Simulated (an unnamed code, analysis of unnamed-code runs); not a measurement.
# Charge state +2 of Al_i (6-fold void) in AlAs (F-43m)

Wanted: the geometry of Al_i (6-fold void) at charge +2 in AlAs (F-43m), and the states that it brings. We take a cell of 54 host atoms with 1 Al put in.

Method: plane-wave PAW DFT, PBE; relaxation and single points of a defect supercell at fixed charge in a uniform background, in the unnamed code.

This is a report of a sequence of runs, with most program output left out.

## 1. Set-up

The cell holds 55 atoms: 28 Al and 27 As. Its edges and angles: a = 12.150 Å, b = 12.150 Å, c = 12.150 Å, α = 60.0°, β = 60.0°, γ = 60.0°. It derives from AlAs (space group F-43m). Nearest the centre at fractional (0.208, 0.208, 0.708): Al55 at 0.00 Å, As6 at 2.37 Å, Al23 at 2.37 Å, Al11 at 2.37 Å, As24 at 2.37 Å, As12 at 2.37 Å, Al29 at 2.37 Å, As22 at 3.72 Å. The cell carries charge +2.

As a file:

```xyz
55
Lattice="0.0000 8.5915 8.5915 8.5915 0.0000 8.5915 8.5915 8.5915 0.0000" Properties=species:S:1:pos:R:3 pbc="T T T"
Al    0.0000    0.0000    0.0000
As    1.4319    1.4319    1.4319
Al    2.8638    2.8638    0.0000
As    4.2957    4.2957    1.4319
Al    5.7276    5.7276    0.0000
As    7.1596    7.1596    1.4319
Al    2.8638    0.0000    2.8638
As    4.2957    1.4319    4.2957
Al    5.7276    2.8638    2.8638
As    7.1596    4.2957    4.2957
Al    8.5915    5.7276    2.8638
As   10.0234    7.1596    4.2957
Al    5.7276    0.0000    5.7276
As    7.1596    1.4319    7.1596
Al    8.5915    2.8638    5.7276
As   10.0234    4.2957    7.1596
Al   11.4553    5.7276    5.7276
As   12.8872    7.1596    7.1596
Al    0.0000    2.8638    2.8638
As    1.4319    4.2957    4.2957
Al    2.8638    5.7276    2.8638
As    4.2957    7.1596    4.2957
Al    5.7276    8.5915    2.8638
As    7.1596   10.0234    4.2957
Al    2.8638    2.8638    5.7276
As    4.2957    4.2957    7.1596
Al    5.7276    5.7276    5.7276
As    7.1596    7.1596    7.1596
Al    8.5915    8.5915    5.7276
As   10.0234   10.0234    7.1596
Al    5.7276    2.8638    8.5915
As    7.1596    4.2957   10.0234
Al    8.5915    5.7276    8.5915
As   10.0234    7.1596   10.0234
Al   11.4553    8.5915    8.5915
As   12.8872   10.0234   10.0234
Al    0.0000    5.7276    5.7276
As    1.4319    7.1596    7.1596
Al    2.8638    8.5915    5.7276
As    4.2957   10.0234    7.1596
Al    5.7276   11.4553    5.7276
As    7.1596   12.8872    7.1596
Al    2.8638    5.7276    8.5915
As    4.2957    7.1596   10.0234
Al    5.7276    8.5915    8.5915
As    7.1596   10.0234   10.0234
Al    8.5915   11.4553    8.5915
As   10.0234   12.8872   10.0234
Al    5.7276    5.7276   11.4553
As    7.1596    7.1596   12.8872
Al    8.5915    8.5915   11.4553
As   10.0234   10.0234   12.8872
Al   11.4553   11.4553   11.4553
As   12.8872   12.8872   12.8872
Al    7.8755    7.8755    3.5798
```

The host's dielectric constants go in as inputs: 9.51 for the electrons alone, 11.54 with the ions, computed on the host (DFPT, PBEsol, on the r2SCAN cell), and a cell off the functional's own equilibrium shifts the ionic part.

The cell's shortest repeat is 12.2 Å.

The run is spin-polarised, with the moment locked to 1 μB.

## 2. Geometry, PBE

Each atom starts 0.05 Å or so off its site in a random direction: a symmetric start keeps its symmetry, and would miss off-centre moves and Jahn–Teller distortions. Forces are taken at the zone centre alone. The cell holds 2 electrons fewer than the neutral one, with a uniform background that keeps it neutral on the whole. The electron count is odd, so at least one spin is unpaired; this run locks the moment at 1 μB.

The input, qp2_M1.relax_smeared/input.yaml:

```yaml
crystal:
  lattice:
    - [0.0, 2.86382453, 2.86382453]
    - [2.86382453, 0.0, 2.86382453]
    - [2.86382453, 2.86382453, 0.0]
  atoms:
    - { symbol: Al, position: [0.0, 0.0, 0.0] }
    - { symbol: As, position: [0.25, 0.25, 0.25] }
  supercell: [3, 3, 3]
  defects:
    - { interstitial: { symbol: Al, position: [0.208333, 0.208333, 0.708333] } }
total_charge: 2
basis:
  ecutwfc: 420
  xc_grid: 2
hamiltonian:
  xc: pbe
  pseudopotentials: { kind: paw, paw: { folder: soft_1 } }
kpoints:
  mp_grid: { grid: [1, 1, 1] }
magnetization:
  spin_polarized: true
  initial_magnetization: 1
  spin_locking: { lock_magnetization: hard }
scf:
  occupations: { method: fermi_dirac, width: 0.01 }
  max_iter: 100
output:
  forces: true
  charged_corrections: { epsilon: 9.51, static_epsilon: 11.54 }
relax:
  f_tol: 0.01
  max_steps: 80
  random_displacement: { amplitude: 0.05, seed: 253 }
checkpoint:
  write: "../qp2_M1.relax_smeared.run"
  compress: false
  write_wavefunctions: true
  write_every: 100000
```

The run is started by

```sh
$ dft run input.yaml --threads 4 --pin off --max-ram 11304MiB --backend cpu --events-out ev --progress --plain --runs-dir out
```

Run time: 3.5 min. Hardware: 4 threads of Arm Neoverse V2, shared host; peak memory 2.5 GiB.

Relaxation path:

| step | energy less that of the first step (eV) | largest force component (eV/Å) |
| --- | --- | --- |
| 1 | 0.0000 | 3.4267 |
| 2 | -1.8851 | 0.6855 |
| 3 | -2.1546 | 0.5970 |
| 4 | -2.3412 | 0.3979 |
| 5 | -2.4745 | 0.2466 |
| 6 | -2.5721 | 0.1263 |
| 7 | -2.6085 | 0.0390 |
| 8 | -2.6098 | 0.0101 |
| 9 | -2.6100 | 0.0064 |

The atoms that moved most (Å, from the sites as typed, ahead of the random displacement, the mean shift of all atoms taken out):

| atom | dx | dy | dz | length |
| --- | --- | --- | --- | --- |
| Al55 | -0.673 | -0.674 | 0.675 | 1.168 |
| Al29 | 0.120 | 0.121 | 0.108 | 0.201 |
| Al11 | 0.119 | -0.108 | -0.120 | 0.201 |
| Al23 | -0.107 | 0.119 | -0.119 | 0.200 |
| As30 | 0.084 | 0.084 | 0.050 | 0.129 |
| As48 | 0.083 | -0.050 | -0.083 | 0.128 |
| As36 | -0.049 | 0.083 | -0.083 | 0.127 |
| Al27 | -0.064 | -0.065 | 0.064 | 0.111 |

The largest force component ends at 0.0064 eV/Å, within the tolerance of 0.01 eV/Å. The energy fell by 2.61 eV, counted from the randomly displaced start.

Neighbours of Al55 at the end:

| atom | distance (Å) |
| --- | --- |
| Al29 | 2.657 |
| Al11 | 2.657 |
| Al23 | 2.657 |
| Al27 | 2.664 |
| As12 | 2.782 |
| As6 | 2.784 |
| As24 | 2.784 |
| As28 | 2.860 |
| As10 | 2.862 |
| As22 | 2.863 |

## 3. Single point on the relaxed structure

The relaxed structure is kept and the sampling changed to a 2×2×2 shifted mesh. This run also reports how far each state near the gap is spread, and the spin density at the nuclei.

The sampling is now a 2×2×2 shifted mesh.

The input, qp2_M1.point/input.yaml:

```yaml
crystal:
  checkpoint: "../qp2_M1.relax_smeared.run"
  host: checkpoint
total_charge: 2
basis:
  ecutwfc: 420
  xc_grid: 2
hamiltonian:
  xc: pbe
  pseudopotentials: { kind: paw, paw: { folder: soft_1 } }
kpoints:
  mp_grid: { grid: [2, 2, 2], shift: [0.5, 0.5, 0.5] }
magnetization:
  spin_polarized: true
  initial_magnetization: 1
  spin_locking: { lock_magnetization: hard }
scf:
  occupations: { method: fermi_dirac, width: 0.01 }
  max_iter: 100
output:
  forces: true
  eigenvalues: true
  charged_corrections:
    epsilon: 9.51
    static_epsilon: 11.54
    defect_position: [0.208333, 0.208333, 0.708333]
  eigenstates: { localisation: true }
  populations: true
  efg: {}
  band_densities: [{ bands: [v1, v1] }, { bands: [c1, c1] }]
  write_density: true
  write_potential: true
  volumetric_format: npy
checkpoint:
  read: "../qp2_M1.relax_smeared.run"
  write: "../qp2_M1.point.run"
  compress: false
  write_wavefunctions: false
  write_every: 100000
```

It took 4.6 min on 4 threads; peak memory 7.2 GiB; 17 min of CPU time.

Under PBE at a 2×2×2 shifted mesh the largest force component on this structure is 0.31 eV/Å, so it isn't at rest in these settings.

States next to the filling edge at the first k-point, on the run's own zero (eigenstates.tsv). The participation number counts the atoms that a state is spread over, of 55; bands count from 0.

| spin | band | energy (eV) | occupation | participation | largest share on | share |
| --- | --- | --- | --- | --- | --- | --- |
| down | 237 | 5.220 | 1.00 | 37.4 | As16 | 0.05 |
| down | 238 | 5.266 | 1.00 | 38.7 | As8 | 0.04 |
| down | 239 | 5.397 | 1.00 | 44.7 | As40 | 0.03 |
| down | 240 | 5.399 | 1.00 | 44.7 | As54 | 0.03 |
| down | 241 | 5.785 | 1.00 | 41.2 | As50 | 0.04 |
| down | 242 | 5.785 | 1.00 | 41.0 | As50 | 0.04 |
| down | 243 | 6.375 | 0.00 | 13.3 | Al55 | 0.24 |
| down | 244 | 7.644 | 0.00 | 28.3 | Al55 | 0.10 |
| down | 245 | 7.812 | 0.00 | 46.9 | Al11 | 0.04 |
| down | 246 | 7.825 | 0.00 | 47.3 | Al27 | 0.04 |
| down | 247 | 7.974 | 0.00 | 42.6 | Al11 | 0.04 |
| up | 238 | 5.258 | 1.00 | 38.5 | As8 | 0.04 |
| up | 239 | 5.388 | 1.00 | 44.4 | As40 | 0.03 |
| up | 240 | 5.389 | 1.00 | 44.5 | As54 | 0.03 |
| up | 241 | 5.776 | 1.00 | 40.7 | As50 | 0.04 |
| up | 242 | 5.776 | 1.00 | 40.5 | As50 | 0.05 |
| up | 243 | 6.182 | 1.00 | 13.7 | Al55 | 0.23 |
| up | 244 | 7.564 | 0.00 | 25.7 | Al55 | 0.12 |
| up | 245 | 7.772 | 0.00 | 45.0 | Al55 | 0.04 |
| up | 246 | 7.784 | 0.00 | 45.8 | Al27 | 0.04 |
| up | 247 | 7.939 | 0.00 | 39.9 | Al11 | 0.05 |
| up | 248 | 7.970 | 0.00 | 37.0 | Al27 | 0.06 |

Löwdin populations of the atoms near the centre, and their excess over far atoms of the same element, which can also hold differences between inequivalent host sites (the log counts sites from 0):

| atom | distance from the centre (Å) | electrons | excess |
| --- | --- | --- | --- |
| Al55 | 1.16 | 2.629 | 0.035 |
| As12 | 2.33 | 15.242 | -0.056 |
| As24 | 2.33 | 15.242 | -0.056 |
| As6 | 2.34 | 15.241 | -0.057 |
| Al29 | 2.54 | 2.618 | 0.024 |
| Al11 | 2.55 | 2.618 | 0.024 |
| Al23 | 2.55 | 2.618 | 0.024 |
| As28 | 3.66 | 15.243 | -0.055 |

The largest moments in the atoms' spheres: Al55 0.20, As28 0.02, As12 0.02, As24 0.02, As22 0.02, As10 0.02 μB.

Contact couplings A = (2/3) μ0 ge μB gN μN ρs / (2S h), for each element's most abundant magnetic isotope:

| atom | isotope | distance from the centre (Å) | contact spin density (e/Å³) | A (MHz) |
| --- | --- | --- | --- | --- |
| Al55 | 27Al | 1.16 | 9.23 | 1594.1 |
| Al11 | 27Al | 2.55 | 0.518 | 89.5 |
| Al23 | 27Al | 2.55 | 0.518 | 89.4 |
| Al27 | 27Al | 3.82 | 0.477 | 82.4 |
| Al29 | 27Al | 2.54 | 0.449 | 77.6 |
| As26 | 75As | 6.24 | 0.513 | 58.4 |
| As36 | 75As | 4.82 | 0.422 | 48.0 |
| As48 | 75As | 4.81 | 0.421 | 47.9 |
| As30 | 75As | 4.80 | 0.378 | 43.0 |
| As28 | 75As | 3.66 | 0.345 | 39.3 |

Spin density in the ab plane at fractional z = 0.708, through the centre, with atoms of Al and As within 0.45 Å of it.

Values in units of 1e-2 e/Å³, 13 rows by 16 columns, each cell a mean:
```
0.1 0.1 0.0 0.2 0.3 0.1 0.3 0.1 0.0 0.2 0.1 0.0 0.0 0.0 0.0 0.0
0.0 0.1 0.0 0.0 0.0 0.1 0.2 0.0 0.0 0.0 0.1 0.0 0.0 0.0 0.0 0.0
0.1 0.1 0.1 0.0 0.0 0.2 0.6 0.4 0.1 0.0 0.0 0.0 0.1 0.1 0.0 0.0
0.0 0.1 0.0 0.0 0.0 0.0 0.0 0.1 0.0 0.0 0.0 0.0 0.0 0.0 0.0 0.0
0.1 0.1 0.1 0.0 0.0 0.0 0.1 0.1 0.1 0.1 0.0 0.0 0.0 0.1 0.1 0.1
0.4 0.2 0.0 0.0 0.0 0.0 0.1 0.1 0.1 0.1 0.1 0.0 0.0 0.0 0.0 0.2
0.0 0.0 0.0 0.0 0.0 0.1 0.1 0.1 0.1 0.1 0.1 0.0 0.2 0.1 0.0 0.0
0.5 0.4 0.5 0.5 0.2 0.2 0.6 0.2 0.1 0.1 0.1 0.0 0.4 0.5 0.0 0.3
0.4 0.1 0.1 0.2 0.3 0.1 0.2 0.2 0.0 0.0 0.0 0.0 0.1 0.2 0.1 0.2
0.4 0.0 0.6 0.8 0.2 0.3 0.4 0.1 0.0 0.0 0.0 0.0 0.0 0.0 0.1 0.4
0.5 0.3 0.4 1.3 0.7 0.1 0.6 0.2 0.0 0.0 0.0 0.0 0.0 0.0 0.0 0.1
0.1 0.2 0.3 0.1 0.2 0.0 0.5 0.1 0.0 0.1 0.1 0.1 0.0 0.1 0.0 0.1
0.4 0.1 0.3 0.5 0.2 0.3 0.6 0.1 0.1 0.4 0.1 0.0 0.1 0.1 0.0 0.2
```
Columns run along a (12.2 Å), rows up along b (12.2 Å). Atoms in or near the plane, at fractional coordinates: Al at (0.00, 0.00), As at (0.09, 0.08), Al at (0.98, 0.34), As at (0.09, 0.41), Al at (0.00, 0.67), As at (0.08, 0.75), Al at (0.34, 0.98), As at (0.41, 0.08), Al at (0.34, 0.34), Al at (0.33, 0.67), Al at (0.67, 0.00), As at (0.75, 0.08), Al at (0.67, 0.33), Al at (0.67, 0.67) and more.

Valence density in the ab plane at fractional z = 0.708, through the centre, with atoms of Al and As within 0.45 Å of it. It is the smooth field of the valence electrons, not physical close to the nuclei.

Ten steps, logarithmic in the rise over the least value, from '0' (0.03 × 1e0 e/Å³) to '9' (8.40 × 1e0 e/Å³), each cell a mean:
```
1122222222101222222221112222222211
2221100011211221000112222211000112
3332100001233321000001233321000012
3443210000133433100001234432100012
3566532101134554321001245764311012
3589853211234688542212235897432112
3457754322223467643322234576443222
2333433332112334443321123334333211
1222222222111222222221112222222211
2221100011222221100112222211000112
3332100001233321000011233221000012
3443210000134443210001344432100012
3566432101134576421011346754211012
3589853221234588643212346885432112
3457754322223456544322234565433212
2333443332112333333321123333333211
1222222222111222222221112222222211
2222211112222221000112222210001122
3332211112233321000001233321000012
3444321112234443200001234432100012
3577532212234775321001245764310012
3589853222234799642111235897432112
3356754322223467543222234576443222
2233443332122334433321123344333211
```
Columns run along a (12.2 Å), rows up along b (12.2 Å). Atoms in or near the plane, at fractional coordinates: Al at (0.00, 0.00), As at (0.09, 0.08), Al at (0.98, 0.34), As at (0.09, 0.41), Al at (0.00, 0.67), As at (0.08, 0.75), Al at (0.34, 0.98), As at (0.41, 0.08), Al at (0.34, 0.34), Al at (0.33, 0.67), Al at (0.67, 0.00), As at (0.75, 0.08), Al at (0.67, 0.33), Al at (0.67, 0.67) and more.

Electrostatic potential energy in the ab plane at fractional z = 0.708, through the centre, with atoms of Al and As within 0.45 Å of it. With pseudopotentials it is smooth inside the atoms' cores, unlike the true potential.

Ten even steps from '0' (-11 eV) to '9' (10 eV), each cell a mean:
```
3047888850473168888721430588887403
0037999984122048999974100479999851
5567999998642358999998755689999987
6335799999975457899999853358999998
4022168999972001589999730212799998
6148406777773054147777750682177777
4522203631145213116521254121055212
1255336620322552236402313643465113
3037888851241278888721430588887403
0037999986210268999974101479999852
6567999999865578999998755689999987
6335799999974235899999742368999998
4012168999872021279999611213899998
6149505775664056127777731650376567
5413302640013411015522353110153012
1364225640462265457402214654663155
2157777872153048888721430588986225
0157877787410147999973100479999731
6667876678876578999998655689999987
6323677777763236899999853368999998
4023147888850231489999730212799998
6149605777762297147777750682178777
5522202653355212026521354121056312
1365335630112553357501214643465113
```
Columns run along a (12.2 Å; values clipped at the 3rd and 97th percentile), rows up along b (12.2 Å). Atoms in or near the plane, at fractional coordinates: Al at (0.00, 0.00), As at (0.09, 0.08), Al at (0.98, 0.34), As at (0.09, 0.41), Al at (0.00, 0.67), As at (0.08, 0.75), Al at (0.34, 0.98), As at (0.41, 0.08), Al at (0.34, 0.34), Al at (0.33, 0.67), Al at (0.67, 0.00), As at (0.75, 0.08), Al at (0.67, 0.33), Al at (0.67, 0.67) and more.

## 4. One more run at this charge

The same structure is run with another model, to see what that does to the forces and levels; the change is named below.

The input, qp2_M1.try0/input.yaml:

```yaml
crystal:
  lattice:
    - [0.0, 8.59147359, 8.59147359]
    - [8.59147359, 0.0, 8.59147359]
    - [8.59147359, 8.59147359, 0.0]
  atoms:
    - { symbol: Al, position: [-0.00133674, -0.0020322, 0.00563716] }
    - { symbol: As, position: [0.08195975, 0.08120732, 0.08707515] }
[... 3 atom lines left out ...]
    - { symbol: As, position: [0.08518972, 0.08454464, 0.74963962] }
    - { symbol: Al, position: [-0.00133727, 0.32917349, 0.00565624] }
[... 2 atom lines left out ...]
    - { symbol: As, position: [0.0826271, 0.41304951, 0.42274737] }
    - { symbol: Al, position: [-0.02059505, 0.33850533, 0.67503264] }
    - { symbol: As, position: [0.08523546, 0.41208741, 0.74963283] }
[... 6 atom lines left out ...]
    - { symbol: Al, position: [0.32993996, -0.00208298, 0.0056798] }
[... 2 atom lines left out ...]
    - { symbol: As, position: [0.41373568, 0.08196962, 0.42275001] }
    - { symbol: Al, position: [0.33919237, -0.02119803, 0.67504866] }
    - { symbol: As, position: [0.41288357, 0.08449107, 0.74968866] }
[... 3 atom lines left out ...]
    - { symbol: As, position: [0.41367996, 0.41294941, 0.42285589] }
    - { symbol: Al, position: [0.3392462, 0.33845309, 0.67515844] }
[... 25 atom lines left out ...]
    - { symbol: Al, position: [0.24717269, 0.24658263, 0.59135935] }
  host:
    repeats: [3, 3, 3]
    atoms:
      - { symbol: Al, position: [0.0, 0.0, 0.0] }
      - { symbol: As, position: [0.25, 0.25, 0.25] }
total_charge: 2
basis:
  ecutwfc: 420
  xc_grid: 2
  ecutrho_ratio: 4
hamiltonian:
  xc: rpbe
  pseudopotentials: { kind: paw, paw: { folder: soft_1 } }
kpoints:
  mp_grid: { grid: [1, 1, 1] }
magnetization:
  spin_polarized: true
  initial_magnetization: 1
  spin_locking: { lock_magnetization: hard }
scf:
  occupations: { method: fermi_dirac, width: 0.01 }
  max_iter: 100
output:
  forces: true
  eigenvalues: true
  charged_corrections:
    epsilon: 9.51
    static_epsilon: 11.54
    defect_position: [0.208333, 0.208333, 0.708333]
```

The job ended after 27 s (4 threads; peak memory 2.4 GiB; 1.8 min of CPU time).

The change under test: basis.ecutrho_ratio = 4 and hamiltonian.xc = "rpbe" (was "pbe"). Keys that steer the run, such as step limits, occupations and the start, can differ too, as the input shows.

With another functional, other potentials or another cell content the total energies don't compare. The largest force component is 0.031 eV/Å, against 0.006 at the end of the first run.

From the caveats of place-levels on the PBE run of this state at a 2×2×2 shifted mesh, each cut to its opening words:

- charge +2 (1 μB): it parts from the run at its places by a charge that spreads by about 2.4 Å along one vector (1.7 Å or more is wide), by its potential at epsilon 9.51, taken [...]
- charge +2 (1 μB): the host's ions (past the first shell or, of a walk that freed a part, those that it held) aren't shown at rest: they stand up to 0.124 Å off their sites, 1.08 [...]
- charge +2 (1 μB): its moments are held at its close (magnetization.spin_locking), by a field of 0.071 eV a Bohr magneton, and its energy and levels are of the state that this [...]

## 5. Results

```yaml
charge: +2
total_moment: 1.00 μB, locked in the input
energy_gained_in_the_first_finished_relaxation_of_this_state_as_set_up: 2.61 eV, from the start as set up
largest_displacement_from_the_places_given_at_the_start: 1.17 Å
neighbours_of_al55: Al 2.66, Al 2.66, Al 2.66, Al 2.66, As 2.78, As 2.78, As 2.78 Å
correction_by_place_levels_image_charge_and_alignment_pbe: 0.90 eV
states_at_the_filling_edge: highest filled above lowest empty
```

In words: At charge +2 the cell relaxes by 2.61 eV from its start (a figure that depends in part on that start) in its first finished relaxation; after the last one (PBE) atoms stand up to 1.17 Å from the places given at the start. place-levels (PBE) holds charge +2 at 1 μB, and puts (+2/+1) at 0.23 eV above the valence top, with a gap of 1.50 eV. The energy fell by 2.610 eV from the randomly displaced start; against the sites as typed, Al55 ends farthest off, by 1.17 Å, once the mean shift is taken out. Al55 ends 1.16 Å from where it was put, so the defect's name tells the start alone. Against a neutral run at the same places, place-levels reads the difference in charge as wide (2.43 Å where it is widest against the cell, wide from 1.72 Å); the carrier so read can be that of either run. Under PBE at a 2×2×2 shifted mesh, the highest filled level lies above the lowest empty one, over k-points or spin channels, under a smearing of 0.01 eV. Limits: PBE makes the gap too small and tends to spread out bound carriers; force components of up to 0.31 eV/Å remain in a run at the final settings.

[Logs are printed without paths, hosts, clocks, repeated set-up lines and the standing remarks that a program may print on its own settings, such as how far it seeks lower states.]

[Hosts, paths, dates, database ids (printed as entryN), source tags and the programs' standing remarks are cut or masked in the printed files.]

[A defect's name tells the site on which it was built; relaxed atoms can leave that site.]

[For some hosts the program warned that the k-mesh of the response run may be too coarse for force constants and the static dielectric constant; such warnings are not shown here.]
